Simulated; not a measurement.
# Ca2FeMoO6: which magnetic order is lowest, part 2 of 2

A self-consistent run ends on one state, which hangs on the start. Several orders of Ca2FeMoO6 are therefore started and their energies compared.

Plane-wave spin-polarised DFT; first run at PBEsol with U = 4.5 eV on Fe d and U = 2 eV on Mo d; each input names its own settings.

So far, largest site moment (μB): step 2 (order 1, typed as ferro ++++) 3.41; step 3 (run 2 (antiferro +−+−)) 3.38; step 4 (run 3 (antiferro q=(1/2,0,1/2) +−+−+−−+)) 3.38; step 5 (order 4, typed as antiferro q=(0,0,1/2) +−+−+−+−) 3.39.

## 6. Run 5 (antiferro q=(1/2,1/2,1/2) +−+−−++−)

The shells start from the occupation matrices of the lowest run so far, in the hope that the orders share one orbital state.

The cell is doubled to 40 atoms to hold this order.

This run holds the same structure in another cell (a 5.415 → 10.830 Å, b 5.522 → 7.734 Å, c 18.833 → 7.707 Å, β 125.1 → 90.0°, γ 90.0 → 45.6°).

File input.yaml:

```yaml
crystal:
  lattice:
    - [10.83, 0.0, 0.0]
    - [5.415, 5.5224, 0.0]
    - [0.0041696717, 0.0, 7.706598872]
  atoms:
    - { symbol: Ca, position: [0.4729, 0.5454, 0.751] }
    - { symbol: Ca, position: [0.9729, 0.5454, 0.751] }
    - { symbol: Ca, position: [0.9817, 0.0454, 0.749] }
    - { symbol: Ca, position: [0.4817, 0.0454, 0.749] }
    - { symbol: Ca, position: [0.0271, 0.4546, 0.249] }
    - { symbol: Ca, position: [0.5271, 0.4546, 0.249] }
    - { symbol: Ca, position: [0.5183, 0.9546, 0.251] }
    - { symbol: Ca, position: [0.0183, 0.9546, 0.251] }
[... 28 atom lines left out ...]
    - { symbol: O, position: [0.19885, 0.0223, 0.2465] }
    - { symbol: O, position: [0.69885, 0.0223, 0.2465] }
    - { symbol: O, position: [0.77885, 0.5223, 0.2535] }
    - { symbol: O, position: [0.27885, 0.5223, 0.2535] }
magnetization:
  spin_polarized: true
kpoints:
  mp_grid: { grid: [4, 5, 4] }
hamiltonian:
  xc: pbesol
  hubbard:
    occupation_matrices:
      a4_more:
        matrix:
          - [0.9739, 0.0036, 0.0023, 0.0007, -0.0019]
          - [0.0036, 0.9931, 0.0016, 0.0015, 0.0013]
          - [0.0023, 0.0016, 0.9915, -0.0029, -0.0017]
          - [0.0007, 0.0015, -0.0029, 0.992, 0.0035]
          - [-0.0019, 0.0013, -0.0017, 0.0035, 0.9752]
      a4_less:
        matrix:
          - [0.1559, 0.0276, -0.0807, -0.0789, -0.014]
          - [0.0276, 0.2116, -0.2116, -0.2273, -0.0206]
          - [-0.0807, -0.2116, 0.3644, 0.3178, 0.0547]
          - [-0.0789, -0.2273, 0.3178, 0.3977, 0.0113]
          - [-0.014, -0.0206, 0.0547, 0.0113, 0.1319]
      a5_more:
        matrix:
          - [0.9739, 0.0036, -0.0023, 0.0007, 0.0019]
          - [0.0036, 0.9931, -0.0016, 0.0015, -0.0013]
          - [-0.0023, -0.0016, 0.9915, 0.0029, -0.0017]
          - [0.0007, 0.0015, 0.0029, 0.992, -0.0035]
          - [0.0019, -0.0013, -0.0017, -0.0035, 0.9752]
      a5_less:
        matrix:
          - [0.1559, 0.0276, 0.0807, -0.0789, 0.014]
          - [0.0276, 0.2116, 0.2116, -0.2273, 0.0206]
          - [0.0807, 0.2116, 0.3644, -0.3178, 0.0547]
          - [-0.0789, -0.2273, -0.3178, 0.3977, -0.0113]
          - [0.014, 0.0206, 0.0547, -0.0113, 0.1319]
      a6_more:
        matrix:
          - [0.4124, -0.005, 0.0055, 0.0033, 0.0019]
          - [-0.005, 0.4086, -0.0114, -0.0057, -0.0045]
          - [0.0055, -0.0114, 0.4232, -0.0167, -0.0063]
          - [0.0033, -0.0057, -0.0167, 0.4127, -0.0076]
          - [0.0019, -0.0045, -0.0063, -0.0076, 0.4105]
      a6_less:
        matrix:
          - [0.4124, 0.0122, 0.0014, 0.0066, 0.0013]
          - [0.0122, 0.4137, 0.0121, -0.0027, 0.0029]
          - [0.0014, 0.0121, 0.4015, -0.009, -0.0101]
          - [0.0066, -0.0027, -0.009, 0.4122, -0.0056]
          - [0.0013, 0.0029, -0.0101, -0.0056, 0.4094]
      a7_more:
        matrix:
          - [0.4124, -0.005, -0.0055, 0.0033, -0.0019]
          - [-0.005, 0.4086, 0.0114, -0.0057, 0.0045]
          - [-0.0055, 0.0114, 0.4232, 0.0167, -0.0063]
          - [0.0033, -0.0057, 0.0167, 0.4127, 0.0076]
          - [-0.0019, 0.0045, -0.0063, 0.0076, 0.4105]
      a7_less:
        matrix:
          - [0.4124, 0.0122, -0.0014, 0.0066, -0.0013]
          - [0.0122, 0.4137, -0.0121, -0.0027, -0.0029]
          - [-0.0014, -0.0121, 0.4015, 0.009, -0.0101]
          - [0.0066, -0.0027, 0.009, 0.4122, 0.0056]
          - [-0.0013, -0.0029, -0.0101, 0.0056, 0.4094]
    sites:
      - { site: 8, l: d, u_eff: 4.5, starting_ns: [{ spin: up, occupation_matrix: a4_more }, { spin: down, occupation_matrix: a4_less }] }
      - { site: 9, l: d, u_eff: 4.5, starting_ns: [{ spin: up, occupation_matrix: a4_less }, { spin: down, occupation_matrix: a4_more }] }
      - { site: 10, l: d, u_eff: 4.5, starting_ns: [{ spin: up, occupation_matrix: a5_more }, { spin: down, occupation_matrix: a5_less }] }
      - { site: 11, l: d, u_eff: 4.5, starting_ns: [{ spin: up, occupation_matrix: a5_less }, { spin: down, occupation_matrix: a5_more }] }
      - { site: 12, l: d, u_eff: 2.0, starting_ns: [{ spin: up, occupation_matrix: a6_less }, { spin: down, occupation_matrix: a6_more }] }
      - { site: 13, l: d, u_eff: 2.0, starting_ns: [{ spin: up, occupation_matrix: a6_more }, { spin: down, occupation_matrix: a6_less }] }
      - { site: 14, l: d, u_eff: 2.0, starting_ns: [{ spin: up, occupation_matrix: a7_more }, { spin: down, occupation_matrix: a7_less }] }
      - { site: 15, l: d, u_eff: 2.0, starting_ns: [{ spin: up, occupation_matrix: a7_less }, { spin: down, occupation_matrix: a7_more }] }
scf:
  occupations: { method: fermi_dirac, width: 0.1 }
  lower_state_search: "off"
checkpoint:
  write: ground.run
  compress: false
  write_wavefunctions: false
  write_every: 100000
```

Started as:

```bash
$ dft run input.yaml --threads 32 --pin off --max-ram 92160MiB --backend cuda --events-out ev --progress --plain --runs-dir out --max-vram 78GiB
```

Run time: 17 s. Hardware: 1 × NVIDIA GB200 with 32 threads of Arm Neoverse V2, shared host; peak memory 2.4 GiB; 5 min of CPU time.

The run ends antiferromagnetic, with moments up to 3.39 μB; some typed moments fell under 0.15 μB, 0.288 meV an atom above the first run in free energy.

## 7. Order 6, typed as ferro ++++

An open shell under U can end in several orbital states, so this order is run again from the occupation matrices of the lowest run so far.

File input.yaml:

```yaml
crystal:
  lattice:
    - [5.415, 0.0, 0.0]
    - [0.0, 5.5224, 0.0]
    - [-5.4108303283, 0.0, 7.706598872]
  atoms:
    - { symbol: Ca, position: [0.2422, 0.5454, 0.751] }
    - { symbol: Ca, position: [0.7578, 0.0454, 0.749] }
    - { symbol: Ca, position: [0.7578, 0.4546, 0.249] }
    - { symbol: Ca, position: [0.2422, 0.9546, 0.251] }
    - { symbol: Fe, position: [0.0, 0.5, 0.0], spin: 4.0 }
    - { symbol: Fe, position: [0.0, 0.0, 0.5], spin: 4.0 }
    - { symbol: Mo, position: [0.5, 0.5, 0.5], spin: 2.0 }
    - { symbol: Mo, position: [0.5, 0.0, 0.0], spin: 2.0 }
    - { symbol: O, position: [0.738, 0.788, 0.541] }
    - { symbol: O, position: [0.262, 0.288, 0.959] }
    - { symbol: O, position: [0.262, 0.212, 0.459] }
    - { symbol: O, position: [0.738, 0.712, 0.041] }
    - { symbol: O, position: [0.168, 0.701, 0.458] }
    - { symbol: O, position: [0.832, 0.201, 0.042] }
    - { symbol: O, position: [0.832, 0.299, 0.542] }
    - { symbol: O, position: [0.168, 0.799, 0.958] }
    - { symbol: O, position: [0.3335, 0.9777, 0.7535] }
    - { symbol: O, position: [0.6665, 0.4777, 0.7465] }
    - { symbol: O, position: [0.6665, 0.0223, 0.2465] }
    - { symbol: O, position: [0.3335, 0.5223, 0.2535] }
magnetization:
  spin_polarized: true
kpoints:
  mp_grid: { grid: [6, 6, 4] }
hamiltonian:
  xc: pbesol
  hubbard:
    occupation_matrices:
      a4_more:
        matrix:
          - [0.9739, 0.0036, 0.0023, 0.0007, -0.0019]
          - [0.0036, 0.9931, 0.0016, 0.0015, 0.0013]
          - [0.0023, 0.0016, 0.9915, -0.0029, -0.0017]
          - [0.0007, 0.0015, -0.0029, 0.992, 0.0035]
          - [-0.0019, 0.0013, -0.0017, 0.0035, 0.9752]
      a4_less:
        matrix:
          - [0.1559, 0.0276, -0.0807, -0.0789, -0.014]
          - [0.0276, 0.2116, -0.2116, -0.2273, -0.0206]
          - [-0.0807, -0.2116, 0.3644, 0.3178, 0.0547]
          - [-0.0789, -0.2273, 0.3178, 0.3977, 0.0113]
          - [-0.014, -0.0206, 0.0547, 0.0113, 0.1319]
      a5_more:
        matrix:
          - [0.9739, 0.0036, -0.0023, 0.0007, 0.0019]
          - [0.0036, 0.9931, -0.0016, 0.0015, -0.0013]
          - [-0.0023, -0.0016, 0.9915, 0.0029, -0.0017]
          - [0.0007, 0.0015, 0.0029, 0.992, -0.0035]
          - [0.0019, -0.0013, -0.0017, -0.0035, 0.9752]
      a5_less:
        matrix:
          - [0.1559, 0.0276, 0.0807, -0.0789, 0.014]
          - [0.0276, 0.2116, 0.2116, -0.2273, 0.0206]
          - [0.0807, 0.2116, 0.3644, -0.3178, 0.0547]
          - [-0.0789, -0.2273, -0.3178, 0.3977, -0.0113]
          - [0.014, 0.0206, 0.0547, -0.0113, 0.1319]
      a6_more:
        matrix:
          - [0.4124, -0.005, 0.0055, 0.0033, 0.0019]
          - [-0.005, 0.4086, -0.0114, -0.0057, -0.0045]
          - [0.0055, -0.0114, 0.4232, -0.0167, -0.0063]
          - [0.0033, -0.0057, -0.0167, 0.4127, -0.0076]
          - [0.0019, -0.0045, -0.0063, -0.0076, 0.4105]
      a6_less:
        matrix:
          - [0.4124, 0.0122, 0.0014, 0.0066, 0.0013]
          - [0.0122, 0.4137, 0.0121, -0.0027, 0.0029]
          - [0.0014, 0.0121, 0.4015, -0.009, -0.0101]
          - [0.0066, -0.0027, -0.009, 0.4122, -0.0056]
          - [0.0013, 0.0029, -0.0101, -0.0056, 0.4094]
      a7_more:
        matrix:
          - [0.4124, -0.005, -0.0055, 0.0033, -0.0019]
          - [-0.005, 0.4086, 0.0114, -0.0057, 0.0045]
          - [-0.0055, 0.0114, 0.4232, 0.0167, -0.0063]
          - [0.0033, -0.0057, 0.0167, 0.4127, 0.0076]
          - [-0.0019, 0.0045, -0.0063, 0.0076, 0.4105]
      a7_less:
        matrix:
          - [0.4124, 0.0122, -0.0014, 0.0066, -0.0013]
          - [0.0122, 0.4137, -0.0121, -0.0027, -0.0029]
          - [-0.0014, -0.0121, 0.4015, 0.009, -0.0101]
          - [0.0066, -0.0027, 0.009, 0.4122, 0.0056]
          - [-0.0013, -0.0029, -0.0101, 0.0056, 0.4094]
    sites:
      - { site: 4, l: d, u_eff: 4.5, starting_ns: [{ spin: up, occupation_matrix: a4_more }, { spin: down, occupation_matrix: a4_less }] }
      - { site: 5, l: d, u_eff: 4.5, starting_ns: [{ spin: up, occupation_matrix: a5_more }, { spin: down, occupation_matrix: a5_less }] }
      - { site: 6, l: d, u_eff: 2.0, starting_ns: [{ spin: up, occupation_matrix: a6_more }, { spin: down, occupation_matrix: a6_less }] }
      - { site: 7, l: d, u_eff: 2.0, starting_ns: [{ spin: up, occupation_matrix: a7_more }, { spin: down, occupation_matrix: a7_less }] }
scf:
  occupations: { method: fermi_dirac, width: 0.1 }
  lower_state_search: "off"
checkpoint:
  write: ground.run
  compress: false
  write_wavefunctions: false
  write_every: 100000
```

It took 9.7 s on 1 × NVIDIA GB200 with 32 threads; peak memory 1.3 GiB; 1.9 min of CPU time.

The run ends ferromagnetic, with moments up to 3.41 μB; some typed moments fell under 0.15 μB.

It ends on the same state as the earlier run of this order.

## 8. Start 7: antiferro +−+−

The same order again, its shells started from the orbital state of the lowest run.

Changes to input.yaml since step 7:

```diff
@@ -11,5 +11,5 @@
     - { symbol: Fe, position: [0.0, 0.5, 0.0], spin: 4.0 }
-    - { symbol: Fe, position: [0.0, 0.0, 0.5], spin: 4.0 }
+    - { symbol: Fe, position: [0.0, 0.0, 0.5], spin: -4.0 }
     - { symbol: Mo, position: [0.5, 0.5, 0.5], spin: 2.0 }
-    - { symbol: Mo, position: [0.5, 0.0, 0.0], spin: 2.0 }
+    - { symbol: Mo, position: [0.5, 0.0, 0.0], spin: -2.0 }
     - { symbol: O, position: [0.738, 0.788, 0.541] }
@@ -92,5 +92,5 @@
       - { site: 4, l: d, u_eff: 4.5, starting_ns: [{ spin: up, occupation_matrix: a4_more }, { spin: down, occupation_matrix: a4_less }] }
-      - { site: 5, l: d, u_eff: 4.5, starting_ns: [{ spin: up, occupation_matrix: a5_more }, { spin: down, occupation_matrix: a5_less }] }
+      - { site: 5, l: d, u_eff: 4.5, starting_ns: [{ spin: up, occupation_matrix: a5_less }, { spin: down, occupation_matrix: a5_more }] }
       - { site: 6, l: d, u_eff: 2.0, starting_ns: [{ spin: up, occupation_matrix: a6_more }, { spin: down, occupation_matrix: a6_less }] }
-      - { site: 7, l: d, u_eff: 2.0, starting_ns: [{ spin: up, occupation_matrix: a7_more }, { spin: down, occupation_matrix: a7_less }] }
+      - { site: 7, l: d, u_eff: 2.0, starting_ns: [{ spin: up, occupation_matrix: a7_less }, { spin: down, occupation_matrix: a7_more }] }
 scf:
```

It took 9.9 s on 1 × NVIDIA GB200 with 32 threads; peak memory 1.5 GiB; 2.4 min of CPU time.

The run ends antiferromagnetic, with moments up to 3.38 μB; some typed moments fell under 0.15 μB, 0.328 meV an atom above the first run in free energy.

It ends on the same state as the earlier run of this order.

## 9. Energies of the orders

Lowest of the starts tried; no proof of the ground state; magnetic atoms are those with over 0.25 μB in the lowest state with moments; «order kept» is no where a typed moment turned over or fell under 0.15 μB. Ranking, by row:

| typed order | final state | order kept | energy over the lowest (meV an atom) | energy (meV a magnetic atom) | largest moment (μB) | net moment (μB a cell) | atoms |
| --- | --- | --- | --- | --- | --- | --- | --- |
| antiferro q=(1/2,0,1/2) +-+-+--+ | antiferromagnetic | no | 0 | 0 | 3.383 | 0 | 40 |
| antiferro q=(0,0,1/2) +-+-+-+- | antiferromagnetic | no | 0.579 | 5.795 | 3.39 | 0 | 40 |
| ferro ++++ | ferromagnetic | no | 0.929 | 9.287 | 3.409 | 8.004 | 20 |
| antiferro q=(1/2,1/2,1/2) +-+--++- | antiferromagnetic | no | 1.217 | 12.17 | 3.395 | 0 | 40 |
| antiferro +-+- | antiferromagnetic | no | 1.257 | 12.57 | 3.38 | 0 | 20 |

## 10. Results

```
lowest state found                : antiferromagnetic (typed antiferro q=(1/2,0,1/2) +−+−+−−+)
largest site moment in that state : 3.38 μB
net moment a cell in that state   : 0 μB
next state                        : antiferromagnetic, 5.79 meV a magnetic atom higher
```

Of the runs that finished, the antiferromagnetic state from the start «antiferro q=(1/2,0,1/2) +−+−+−−+» lies lowest, with moments up to 3.38 μB, 5.8 meV a magnetic atom below the next, another antiferromagnetic state. A coupling run on the lowest state with moments reads a negative rotation (-19 meV a cell at q = (0.00, 0.00, 0.40) of its cell, a point of a coarse mesh), so another order, collinear or not, may lie lower; for orders in the ranking the self-consistent energies outweigh this reading.

Caveats: The k meshes of the cells are not all equivalent, which blurs small differences. Only 5 distinct end states were reached, which is no proof of the ground state: further patterns and wavevectors are not in the ranking. The cell is a database entry; whether it is the phase that this substance takes at low temperature was not checked, so the results belong to this structure alone. The program's own search for lower states was off in the run that this rests on.

[Logs and program files are shortened in this print: banners, set-up blocks, solver, clock and traceback lines can be left out without a mark of their own.]

[Logs are printed without paths, hosts, clocks, repeated set-up lines and the standing remarks that a program may print on its own settings, such as how far it seeks lower states.]

[Hosts, paths, dates, database ids (printed as entryN), source tags and the programs' standing remarks are cut or masked in the printed files.]

[Where a cell is said to come from a database of computed structures, the database is the Materials Project.]
